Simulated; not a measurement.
# H_C in SiC (P6_3mc), charge +3, part 2 of 2

How does the lattice of SiC (P6_3mc) respond to H_C at charge +3, and which states lie at the filling edge? The model is a cell of 108 host atoms with 1 C taken out and 1 H put in.

Plane-wave PAW DFT, r2SCAN; relaxation and single points of a defect supercell at fixed charge in a uniform background.

So far: Starting point; Relaxing the atoms, r2SCAN.

### 3. Single point on the relaxed structure

Level of this step: plane-wave PAW DFT, r2SCAN; single point of a charged defect supercell on the structure relaxed with r2SCAN; PAW set soft_1.

Defect states can disperse in a cell of this size, so the energy is taken again at a 2×2×2 shifted mesh, on the relaxed structure. This run also reports how far each state near the gap is spread.

The sampling is now a 2×2×2 shifted mesh.

The input, qp3.point/input.yaml:

```yaml
crystal:
  checkpoint: "../qp3.relax.run"
  host: checkpoint
total_charge: 3
basis:
  ecutwfc: 500
  xc_grid: 2
hamiltonian:
  xc: r2scan
  pseudopotentials: { kind: paw, paw: { folder: soft_1 } }
kpoints:
  mp_grid: { grid: [2, 2, 2], shift: [0.5, 0.5, 0.5] }
scf:
  occupations: { method: fermi_dirac, width: 0.01 }
  max_iter: 100
output:
  forces: true
  eigenvalues: true
  charged_corrections:
    epsilon: [7.09, 7.09, 7.35]
    static_epsilon: [10.43, 10.43, 10.95]
    defect_position: [0.555556, 0.444444, 0.541528]
  eigenstates: { localisation: true }
  populations: true
checkpoint:
  read: "../qp3.relax.run"
  write: "../qp3.point.run"
  compress: false
  write_wavefunctions: false
  write_every: 100000
```

Command:

```bash
dft run input.yaml --threads 4 --pin off --max-ram 15073MiB --backend cpu --events-out ev --progress --plain --runs-dir out
```

Numbers of over 12 decimals in the logs are rounded to 6 here.

The program printed:

```text
[...]
crystal.checkpoint: the structure is that of <dir>, a `relax` run, at its step 12: its result, under r2scan at a charge of 3 e; 108 atoms read, 0 with a starting moment; crystal.structure_sha256 for this input is
[...]
Crystal: 108 atoms, lattice volume = 1116.095 Å³
Basis set: ecut = 500 eV, 28399 PW (Γ), exchange–correlation on 144×144×240 points (8 copies of the dense FFT grid, shifted against one another)
Bands: 321, of which v1, the nominal top of the filled ones, is band 213 counted from 1 (212 counted from 0)
Symmetry: 1 space group operations
[...]
k-points: 4 of 8 (time reversal used)
[...]
SCF iter   6: F=-47922.973704 eV  HF=-47922.973704 eV  |F-HF|=1.19e-8  |Δ(HF+E_count)|=   7.08e-7  Δρ=2.77e-6  dr2=9.61e-8  dr2_τ=7.38e-9  ethr=2.35e-11  ⟨swp⟩=9.2  Hψ=6725  notcnv=0
SCF 1 converged in 6 iterations: F = -47922.973704 eV  dr2 = 9.61e-8
[...]
SCF converged after 6 iterations
Free energy (F): -47922.973704 eV
[...]
Internal energy: -47922.973704 eV  (E = F + TS)
E sigma→0 (E₀):  -47922.973704 eV
Fermi energy:    10.118411 eV
[...]
--- Forces (eV/Å), atoms counted from 1 ---
  atom   1  Si     0.04752684    -0.02749068     0.04236126
  atom   2  Si    -0.04778968     0.03755112     0.01313027
  [... 8 atoms left out ...]
  atom  11  C      0.05072100    -0.05140153     0.05421117
  [... 11 atoms left out ...]
  atom  23  C     -0.09179753    -0.05692127    -0.02892266
  [... 23 atoms left out ...]
  atom  47  C     -0.01085666     0.05227888    -0.03526516
  [... 3 atoms left out ...]
  atom  51  Si     0.04295922    -0.02603237     0.05067752
  [... 1 atom left out ...]
  atom  53  Si     0.06054955     0.14155922    -0.01650009
  [... 5 atoms left out ...]
  atom  59  H     -0.10921861     0.05875235     0.00269714
  [... 11 atoms left out ...]
  atom  71  C     -0.00048424     0.08818279    -0.01631628
  [... 17 atoms left out ...]
  atom  89  Si     0.13676202    -0.08119798    -0.00031201
  [... 5 atoms left out ...]
  atom  95  C     -0.05549454    -0.02754874    -0.03896283
  [... 5 atoms left out ...]
  atom 101  Si    -0.08342381    -0.11622149    -0.02498799
  [... 7 atoms left out ...]
  max |Σ_I F_I| component: 4.06e-2 eV/Å
[...]
F Makov-Payne    = n/a  (the rows are of the electrons' constant alone; dft place-levels tells what screens the charge)
[...]
--- Band table (eV) ---
[...]
[... further k-points left out ...]
--- Löwdin populations: 108 sites ---
  site symbol       q [e]
     0     Si      2.9105
     1     Si      2.9120
  [... 8 atoms left out ...]
    10      C      4.9440
  [... 11 atoms left out ...]
    22      C      4.9376
  [... 23 atoms left out ...]
    46      C      4.9389
  [... 3 atoms left out ...]
    50     Si      2.9170
  [... 1 atom left out ...]
    52     Si      2.9098
  [... 5 atoms left out ...]
    58      H      1.1600
  [... 11 atoms left out ...]
    70      C      4.9378
  [... 17 atoms left out ...]
    88     Si      3.0005
  [... 5 atoms left out ...]
    94      C      4.9390
  [... 5 atoms left out ...]
   100     Si      2.9108
  [... 7 atoms left out ...]
  spilling = 0.010122 (of n_electrons = 426.000000)
```

Wall time 2.7 min (4 threads of Arm Neoverse V2, shared host); peak memory 7.9 GiB; 11 min of CPU time.

In the SCF lines HF is the Harris–Foulkes energy and dr2 the Hartree energy of the density residual, in eV; the loop may stop once dr2 is under the threshold and the program's other checks hold. Hψ counts applications of the Hamiltonian.

Under r2SCAN at a 2×2×2 shifted mesh the largest force component on this structure is 0.14 eV/Å, so it isn't at rest in these settings.

States next to the filling edge at the first k-point, on the run's own zero (eigenstates.tsv). The participation number counts the atoms that a state is spread over, of 108; bands count from 0.

| spin | band | energy (eV) | occupation | participation | largest share on | share |
| --- | --- | --- | --- | --- | --- | --- |
| both | 207 | 8.673 | 2.00 | 62.7 | C79 | 0.03 |
| both | 208 | 8.745 | 2.00 | 54.2 | C58 | 0.04 |
| both | 209 | 8.846 | 2.00 | 59.1 | C96 | 0.04 |
| both | 210 | 8.922 | 2.00 | 58.7 | C24 | 0.05 |
| both | 211 | 8.980 | 2.00 | 55.4 | C36 | 0.04 |
| both | 212 | 9.146 | 2.00 | 52.9 | C12 | 0.04 |
| both | 213 | 10.890 | 0.00 | 13.4 | Si53 | 0.15 |
| both | 214 | 11.069 | 0.00 | 16.0 | H59 | 0.14 |
| both | 215 | 11.504 | 0.00 | 12.3 | Si51 | 0.23 |
| both | 216 | 12.067 | 0.00 | 56.8 | Si89 | 0.05 |
| both | 217 | 12.328 | 0.00 | 96.5 | H59 | 0.02 |

Under r2SCAN at the first k-point of a 2×2×2 shifted mesh, the highest filled state is spread over 53 of 108 atoms, and the lowest empty one, 1.74 eV above it, is spread over 13 of 108 atoms.

Löwdin populations of the atoms near the centre, and their excess over far atoms of the same element, which can also hold differences between inequivalent host sites (the log counts sites from 0):

```csv
atom,distance from the centre (Å),electrons,excess
H59,0.33,1.160,-
Si89,2.02,3.001,0.080
Si53,2.19,2.910,-0.011
Si101,2.20,2.911,-0.010
Si51,2.22,2.917,-0.004
C23,3.07,4.938,-0.026
C47,3.07,4.939,-0.024
C71,3.07,4.938,-0.026
```

From the caveats of place-levels on the r2SCAN run of this state at a 2×2×2 shifted mesh, each cut to its opening words:

- charge +3: it parts from the run at its places by a charge that spreads by about 1.7 Å along one vector (1.4 Å or more is wide), by its potential at epsilon [7.09, 7.09, [...]

### 4. What came out

| Item | Value |
| --- | --- |
| charge | +3 |
| total moment | none, the run has no spin polarisation |
| energy gained in the first finished relaxation of this state as set up | 5.73 eV, from the randomly displaced start |
| largest displacement from the ideal sites | 0.34 Å |
| neighbours of H59 | Si 1.69, Si 2.30, Si 2.31, Si 2.39, C 2.80, C 2.82, C 2.82 Å |
| move of H59 off its site | 0.33 Å |
| highest filled state at the first k-point | spread over 53 of 108 atoms |
| lowest empty state at the first k-point | 1.74 eV above it, spread over 13 of 108 atoms |

What this shows: At charge +3 the cell relaxes by 5.73 eV from its start (a figure that depends in part on that start) in its first finished relaxation; after the last one (r2SCAN) atoms stand up to 0.34 Å from the ideal sites; at the first k-point the highest filled state is spread over 53 of 108 atoms and the lowest empty one lies 1.74 eV above it. place-levels (r2SCAN) holds charge +3 at 0 μB, and puts (+4/+3) at 0.00 eV (with band filling) and (+3/+2) at 0.47 eV (no change of the lowest state) above the valence top, with a gap of 2.37 eV. The energy fell by 5.733 eV from the randomly displaced start; against the sites as typed, Si51 ends farthest off, by 0.34 Å, once the mean shift is taken out. Against a neutral run at the same places, place-levels reads the difference in charge as wide (1.71 Å where it is widest against the cell, wide from 1.39 Å); the carrier so read can be that of either run. What this leaves open: r2SCAN makes the gap too small and tends to spread out bound carriers; force components of up to 0.14 eV/Å remain in a run at the final settings.

[Logs are printed without paths, hosts, clocks, repeated set-up lines and the standing remarks that a program may print on its own settings, such as how far it seeks lower states.]

[Hosts, paths, dates, database ids (printed as entryN), source tags and the programs' standing remarks are cut or masked in the printed files.]

[A defect's name tells the site on which it was built; relaxed atoms can leave that site.]

[For some hosts the program warned that the k-mesh of the response run may be too coarse for force constants and the static dielectric constant; such warnings are not shown here.]
